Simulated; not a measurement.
**Charge state +1 of Ga_i (4-fold void) in GaN (F-43m)**

How does the lattice of GaN (F-43m) respond to Ga_i (4-fold void) at charge +1, and which states lie at the filling edge? The model is a cell of 54 host atoms with 1 Ga put in.

Main program and level: unnamed code; plane-wave PAW DFT, r2SCAN and HSE06; relaxation and single points of a defect supercell at fixed charge in a uniform background.

Most raw output is cut from this account.

## (1) The starting structure

The cell holds 55 atoms: 28 Ga and 27 N. Cell: a = 9.542 Å, b = 9.542 Å, c = 9.542 Å, α = 60.0°, β = 60.0°, γ = 60.0°. It derives from GaN (space group F-43m). Nearest the centre at fractional (0.167, 0.833, 0.833): Ga55 at 0.00 Å, N14 at 1.95 Å, N6 at 1.95 Å, N36 at 1.95 Å, N18 at 1.95 Å, Ga35 at 2.25 Å, Ga23 at 2.25 Å, Ga13 at 2.25 Å. The cell carries charge +1.

As a file:

```xyz
55
Lattice="0.0000 6.7473 6.7473 6.7473 0.0000 6.7473 6.7473 6.7473 0.0000" Properties=species:S:1:pos:R:3 pbc="T T T"
Ga    0.0000    0.0000    0.0000
N     1.1245    1.1245    1.1245
Ga    2.2491    2.2491    0.0000
N     3.3736    3.3736    1.1245
Ga    4.4982    4.4982    0.0000
N     5.6227    5.6227    1.1245
Ga    2.2491    0.0000    2.2491
N     3.3736    1.1245    3.3736
Ga    4.4981    2.2491    2.2491
N     5.6228    3.3736    3.3736
Ga    6.7473    4.4982    2.2491
N     7.8719    5.6227    3.3736
Ga    4.4982    0.0000    4.4982
N     5.6227    1.1245    5.6227
Ga    6.7473    2.2491    4.4982
N     7.8719    3.3736    5.6227
Ga    8.9964    4.4982    4.4982
N    10.1209    5.6227    5.6227
Ga    0.0000    2.2491    2.2491
N     1.1245    3.3736    3.3736
Ga    2.2491    4.4981    2.2491
N     3.3736    5.6228    3.3736
Ga    4.4982    6.7473    2.2491
N     5.6227    7.8719    3.3736
Ga    2.2491    2.2491    4.4981
N     3.3736    3.3736    5.6228
Ga    4.4981    4.4981    4.4981
N     5.6228    5.6228    5.6228
Ga    6.7473    6.7473    4.4981
N     7.8719    7.8719    5.6228
Ga    4.4982    2.2491    6.7473
N     5.6227    3.3736    7.8719
Ga    6.7473    4.4981    6.7473
N     7.8719    5.6228    7.8719
Ga    8.9964    6.7473    6.7473
N    10.1209    7.8719    7.8719
Ga    0.0000    4.4982    4.4982
N     1.1245    5.6227    5.6227
Ga    2.2491    6.7473    4.4982
N     3.3736    7.8719    5.6227
Ga    4.4982    8.9964    4.4982
N     5.6227   10.1209    5.6227
Ga    2.2491    4.4982    6.7473
N     3.3736    5.6227    7.8719
Ga    4.4981    6.7473    6.7473
N     5.6228    7.8719    7.8719
Ga    6.7473    8.9964    6.7473
N     7.8719   10.1209    7.8719
Ga    4.4982    4.4982    8.9964
N     5.6227    5.6227   10.1209
Ga    6.7473    6.7473    8.9964
N     7.8719    7.8719   10.1209
Ga    8.9964    8.9964    8.9964
N    10.1209   10.1209   10.1209
Ga   11.2454    6.7473    6.7473
```

The host's dielectric constants go in as inputs: 6.00 for the electrons alone, 10.56 with the ions, computed on the host (DFPT, PBEsol).

The cell's shortest repeat is 9.5 Å.

## (2) Geometry, r2SCAN

Random displacements of about 0.05 Å break the site symmetry at the start, so that the relaxation can reach a distorted minimum if there is one. Forces are taken on a 2×2×2 shifted mesh. The cell holds 1 electron fewer than the neutral one, with a uniform background that keeps it neutral on the whole.

The input, qp1.relax/input.yaml:

```yaml
crystal:
  lattice:
    - [0.0, 2.24909695, 2.24909695]
    - [2.24909695, 0.0, 2.24909695]
    - [2.24909695, 2.24909695, 0.0]
  atoms:
    - { symbol: Ga, position: [0.0, 0.0, 0.0] }
    - { symbol: "N", position: [0.25, 0.25, 0.25] }
  supercell: [3, 3, 3]
  defects:
    - { interstitial: { symbol: Ga, position: [0.166667, 0.833333, 0.833333] } }
total_charge: 1
basis:
  ecutwfc: 500
  xc_grid: 2
hamiltonian:
  xc: r2scan
  pseudopotentials: { kind: paw, paw: { folder: soft_1 } }
kpoints:
  mp_grid: { grid: [2, 2, 2], shift: [0.5, 0.5, 0.5] }
scf:
  occupations: { method: fixed }
  max_iter: 60
output:
  forces: true
  charged_corrections:
    epsilon: 6.0
    static_epsilon: 10.56
    defect_position: [0.166667, 0.833333, 0.833333]
relax:
  f_tol: 0.02
  max_steps: 60
  random_displacement: { amplitude: 0.05, seed: 770 }
checkpoint:
  write: "../qp1.relax.run"
  compress: false
  write_wavefunctions: true
  write_every: 100000
```

Command:

```sh
> dft run input.yaml --threads 32 --pin off --max-ram 84787MiB --backend cuda --events-out ev --progress --plain --runs-dir out --max-vram 78GiB
```

The job ended after 7.8 s (1 × NVIDIA GB200 with 32 threads of Arm Neoverse V2, shared host; peak memory 2.3 GiB; 30 s of CPU time).

Step by step:

| step | energy less that of the first step (eV) | largest force component (eV/Å) |
| --- | --- | --- |
| 1 | 0.0000 | 6.1192 |
| 2 | -3.0171 | 2.6726 |
| 3 | -3.8679 | 0.1354 |
| 4 | -3.8730 | 0.0602 |
| 5 | -3.8739 | 0.0330 |
| 6 | -3.8743 | 0.0118 |

The atoms that moved most (Å, from the sites as typed, ahead of the random displacement, the mean shift of all atoms taken out):

| atom | dx | dy | dz | length |
| --- | --- | --- | --- | --- |
| Ga1 | 0.213 | 0.004 | 0.001 | 0.213 |
| Ga23 | 0.001 | 0.003 | 0.213 | 0.213 |
| Ga31 | 0.004 | 0.213 | 0.003 | 0.213 |
| Ga5 | -0.006 | -0.209 | -0.005 | 0.209 |
| Ga35 | -0.209 | -0.006 | -0.004 | 0.209 |
| Ga13 | -0.004 | -0.004 | -0.208 | 0.208 |
| Ga17 | -0.031 | -0.031 | -0.031 | 0.054 |
| N32 | 0.027 | 0.034 | 0.027 | 0.052 |

The largest force component ends at 0.0118 eV/Å, within the tolerance of 0.02 eV/Å. The energy fell by 3.87 eV, counted from the randomly displaced start.

Neighbours of Ga55 at the end:

| atom | distance (Å) |
| --- | --- |
| N6 | 1.961 |
| N36 | 1.962 |
| N14 | 1.962 |
| N18 | 1.970 |
| Ga13 | 2.449 |
| Ga35 | 2.453 |
| Ga5 | 2.457 |
| Ga31 | 2.463 |
| Ga1 | 2.467 |
| Ga23 | 2.470 |

## (3) Single point on the relaxed structure

This run also reports how far each state near the gap is spread.

The input, qp1.semi/input.yaml:

```yaml
crystal:
  checkpoint: "../qp1.relax.run"
  host: checkpoint
total_charge: 1
basis:
  ecutwfc: 500
  xc_grid: 2
hamiltonian:
  xc: r2scan
  pseudopotentials: { kind: paw, paw: { folder: soft_1 } }
kpoints:
  mp_grid: { grid: [2, 2, 2], shift: [0.5, 0.5, 0.5] }
scf:
  occupations: { method: fixed }
  max_iter: 60
output:
  forces: true
  charged_corrections:
    epsilon: 6.0
    static_epsilon: 10.56
    defect_position: [0.166667, 0.833333, 0.833333]
  eigenvalues: true
  eigenstates: { localisation: true }
checkpoint:
  read: "../qp1.relax.run"
  write: "../qp1.semi.run"
  compress: false
  write_wavefunctions: false
  write_every: 100000
```

The job ended after 2.8 s (1 × NVIDIA GB200 with 32 threads; peak memory 1.6 GiB).

From eigenstates.tsv, first k-point; energies on the run's zero. The participation number counts the atoms that a state is spread over, of 55; bands count from 0.

| spin | band | energy (eV) | occupation | participation | largest share on | share |
| --- | --- | --- | --- | --- | --- | --- |
| both | 243 | 9.019 | 2.00 | 30.2 | N12 | 0.05 |
| both | 244 | 9.245 | 2.00 | 35.6 | N52 | 0.05 |
| both | 245 | 9.245 | 2.00 | 35.7 | N48 | 0.05 |
| both | 246 | 9.709 | 2.00 | 33.0 | N40 | 0.05 |
| both | 247 | 9.709 | 2.00 | 33.0 | N44 | 0.06 |
| both | 248 | 12.357 | 2.00 | 43.5 | Ga55 | 0.05 |
| both | 249 | 13.714 | 0.00 | 27.4 | Ga55 | 0.12 |
| both | 250 | 14.054 | 0.00 | 36.6 | Ga55 | 0.06 |
| both | 251 | 14.064 | 0.00 | 36.7 | Ga55 | 0.06 |
| both | 252 | 14.072 | 0.00 | 37.2 | Ga55 | 0.06 |
| both | 253 | 14.530 | 0.00 | 47.3 | Ga17 | 0.05 |

Under r2SCAN at the first k-point of a 2×2×2 shifted mesh, the highest filled state is spread over 43 of 55 atoms, and the lowest empty one, 1.36 eV above it, is spread over 27 of 55 atoms.

## (4) Single point on the relaxed structure, HSE06

Exact exchange opens the gap and lessens the self-interaction that spreads bound carriers; this run is a single point, since a relaxation would cost many times more. This run also reports how far each state near the gap is spread.

qp1.hybm/input.yaml, as its differences from qp1.semi/input.yaml of step 3:

```diff
@@ -5,6 +5,6 @@
 basis:
-  ecutwfc: 500
+  ecutwfc: 420
   xc_grid: 2
 hamiltonian:
-  xc: r2scan
+  xc: hse06
   pseudopotentials: { kind: paw, paw: { folder: soft_1 } }
@@ -24,4 +24,3 @@
 checkpoint:
-  read: "../qp1.relax.run"
-  write: "../qp1.semi.run"
+  write: "../qp1.hybm.run"
   compress: false
```

Wall time 17 s (1 × NVIDIA GB200 with 32 threads); peak memory 3.4 GiB; 95 s of CPU time.

Under HSE06 at a 2×2×2 shifted mesh the largest force component on this structure is 0.03 eV/Å.

Under HSE06 at the first k-point of a 2×2×2 shifted mesh, the highest filled state is spread over 40 of 55 atoms, and the lowest empty one, 1.56 eV above it, is spread over 31 of 55 atoms.

From the caveats of place-levels on the HSE06 run of this state at a 2×2×2 shifted mesh, each cut to its opening words:

- charge +1: how wide its charge is, is not read beside other atoms or cores, and a band state would take no correction
- charge +1: a band-filling correction moves a carrier to the host's band edge, which changes its energy by -0.148 eV

## (5) Outcome

```json
{
 "charge": "+1",
 "total moment": "none, the run has no spin polarisation",
 "energy gained in the first finished relaxation of this state as set up": "3.87 eV, from the start as set up",
 "largest displacement from the places given at the start (r2SCAN)": "0.21 Å",
 "neighbours of Ga55 (r2SCAN)": "N 1.96, N 1.96, N 1.96, N 1.97, Ga 2.45, Ga 2.45, Ga 2.46, Ga 2.46, Ga 2.47, Ga 2.47 Å",
 "highest filled state at the first k-point (r2SCAN, 2×2×2 shifted mesh)": "spread over 43 of 55 atoms",
 "lowest empty state at the first k-point (r2SCAN, 2×2×2 shifted mesh)": "1.36 eV above it, spread over 27 of 55 atoms",
 "highest filled state at the first k-point (HSE06, 2×2×2 shifted mesh)": "spread over 40 of 55 atoms",
 "lowest empty state at the first k-point (HSE06, 2×2×2 shifted mesh)": "1.56 eV above it, spread over 31 of 55 atoms"
}
```

At charge +1 the cell relaxes by 3.87 eV from its start (a figure that depends in part on that start) in its first finished relaxation; after the last one (r2SCAN) atoms stand up to 0.21 Å from the places given at the start; at the first k-point (r2SCAN, 2×2×2 shifted mesh) the highest filled state is spread over 43 of 55 atoms and the lowest empty one lies 1.36 eV above it. place-levels (HSE06) holds charge +1 at 0 μB, and puts (+2/+1) at 3.18 eV (with band filling) (no change of the lowest state) and (+1/0) at 3.00 eV (with band filling) (no change of the lowest state) above the valence top, with a gap of 3.00 eV. The energy fell by 3.874 eV from the randomly displaced start; against the sites as typed, Ga1 ends farthest off, by 0.21 Å, once the mean shift is taken out. Under r2SCAN at a 2×2×2 shifted mesh, the place-levels run that reads this state adds a band-filling term of -0.40 eV, which it does where it finds carriers beyond a band edge of the host. Under HSE06 at a 2×2×2 shifted mesh, the place-levels run that reads this state adds a band-filling term of -0.15 eV, which it does where it finds carriers beyond a band edge of the host. Limits (r2SCAN results): r2SCAN makes the gap too small and tends to spread out bound carriers.

[Logs are printed without paths, hosts, clocks, repeated set-up lines and the standing remarks that a program may print on its own settings, such as how far it seeks lower states.]

[Hosts, paths, dates, database ids (printed as entryN), source tags and the programs' standing remarks are cut or masked in the printed files.]

[A defect's name tells the site on which it was built; relaxed atoms can leave that site.]

[For some hosts the program warned that the k-mesh of the response run may be too coarse for force constants and the static dielectric constant; such warnings are not shown here.]
